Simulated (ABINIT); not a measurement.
A series of runs on ZnSe (Stilleite).

```
Zn Se
1.0
     0.00000    2.83380    2.83380
     2.83380    0.00000    2.83380
     2.83380    2.83380    0.00000
Zn Se
1 1
Cartesian
  0.0000 0.0000 0.0000
  1.4169 1.4169 1.4169
```

The cell and positions come from the Crystallography Open Database and are kept as given unless a step says otherwise.

G0W0 on LDA (4×4×4 mesh, Godby-Needs plasmon pole), bands and screening cutoff raised together. Program: ABINIT 10.8.3.

```
                             run  1000 / bands  G0W0 gap (eV)
591 bands, screening to 390.5 eV         1.692          2.000
406 bands, screening to 300.4 eV         2.463          1.994
185 bands, screening to 170.3 eV         5.405          1.990
125 bands, screening to 125.2 eV             8          1.985
```

Fit the values against 1000 / bands by a straight line and predict the withheld run, 271 bands, screening to 225.3 eV (1000 / bands = 3.69). How good is the prediction?

Least squares: the means are x = 4.39 and y = 1.992 eV; Σ(x − x̄)(y − ȳ) = -0.05274 and Σ(x − x̄)² = 25.06, so the slope is -0.002105.

G0W0: 2.001 −0.00210 x eV, with an r.m.s. residual of 0.002 eV. It predicts 1.994 eV; the run gave 1.992 eV, a miss of −0.002 eV, 13 % of the range of the series. The form holds roughly.

With all rows in place the slope between neighbours lies between -0.007782 and -0.001166, so the series is no line and its intercept is not to be trusted; the two rows nearest to it give 2.013 eV.

Limits: not at the basis limit; no spin-orbit coupling; coarse k mesh.

Measured cost of this study's runs, whether or not they are used above (ABINIT, LDA, ZnSe, 2 atoms, cutoff 48 Ha), all on 4 MPI ranks of Arm Neoverse V2, shared host:

| run | k-mesh | bands | screening cutoff | frequencies | wall time |
| --- | --- | --- | --- | --- | --- |
| SCF | 6×6×6 | – | – | – | 20 s |
| states at fixed density | 4×4×4 | 856 | – | – | 2.4 min |
| screening | 4×4×4 | 125 | 4.6 Ha | plasmon pole | 43 s |
| G0W0 self-energy | 4×4×4 | 125 | 4.6 Ha | plasmon pole | 9.4 s |
| screening | 4×4×4 | 185 | 6.3 Ha | plasmon pole | 83 s |
| G0W0 self-energy | 4×4×4 | 185 | 6.3 Ha | plasmon pole | 26 s |
| screening | 4×4×4 | 271 | 8.3 Ha | plasmon pole | 3.5 min |
| G0W0 self-energy | 4×4×4 | 271 | 8.3 Ha | plasmon pole | 58 s |
| screening | 4×4×4 | 406 | 11 Ha | plasmon pole | 7.8 min |
| G0W0 self-energy | 4×4×4 | 406 | 11 Ha | plasmon pole | 3.3 min |
| screening | 4×4×4 | 591 | 14.3 Ha | plasmon pole | 21 min |
| G0W0 self-energy | 4×4×4 | 591 | 14.3 Ha | plasmon pole | 11 min |

Each time is that of one step. Some steps read the files of earlier runs, which need not all be listed here.

[Paths, hosts, dates, memory and timing lines, banners, echoed tables and standing remarks are left out of the program output.]

[Logs are printed without paths, hosts, clocks, repeated set-up lines and the standing remarks that a program may print on its own settings, such as how far it seeks lower states.]

[Runs of the session that timed out or met a known fault of the program may be left out.]

[Hosts, paths, dates, database ids (printed as entryN), source tags and the programs' standing remarks are cut or masked in the printed files.]

[G0W0 gaps are taken among the corrected bands and points alone; a level outside them can change the order at an edge.]

[Where the unnamed code stands beside ABINIT at settings called matched, ABINIT's density can come from a denser mesh and the files from another edition; pairs whose starting gaps differed by over 0.03 eV were left out, so agreement reads better than it is.]
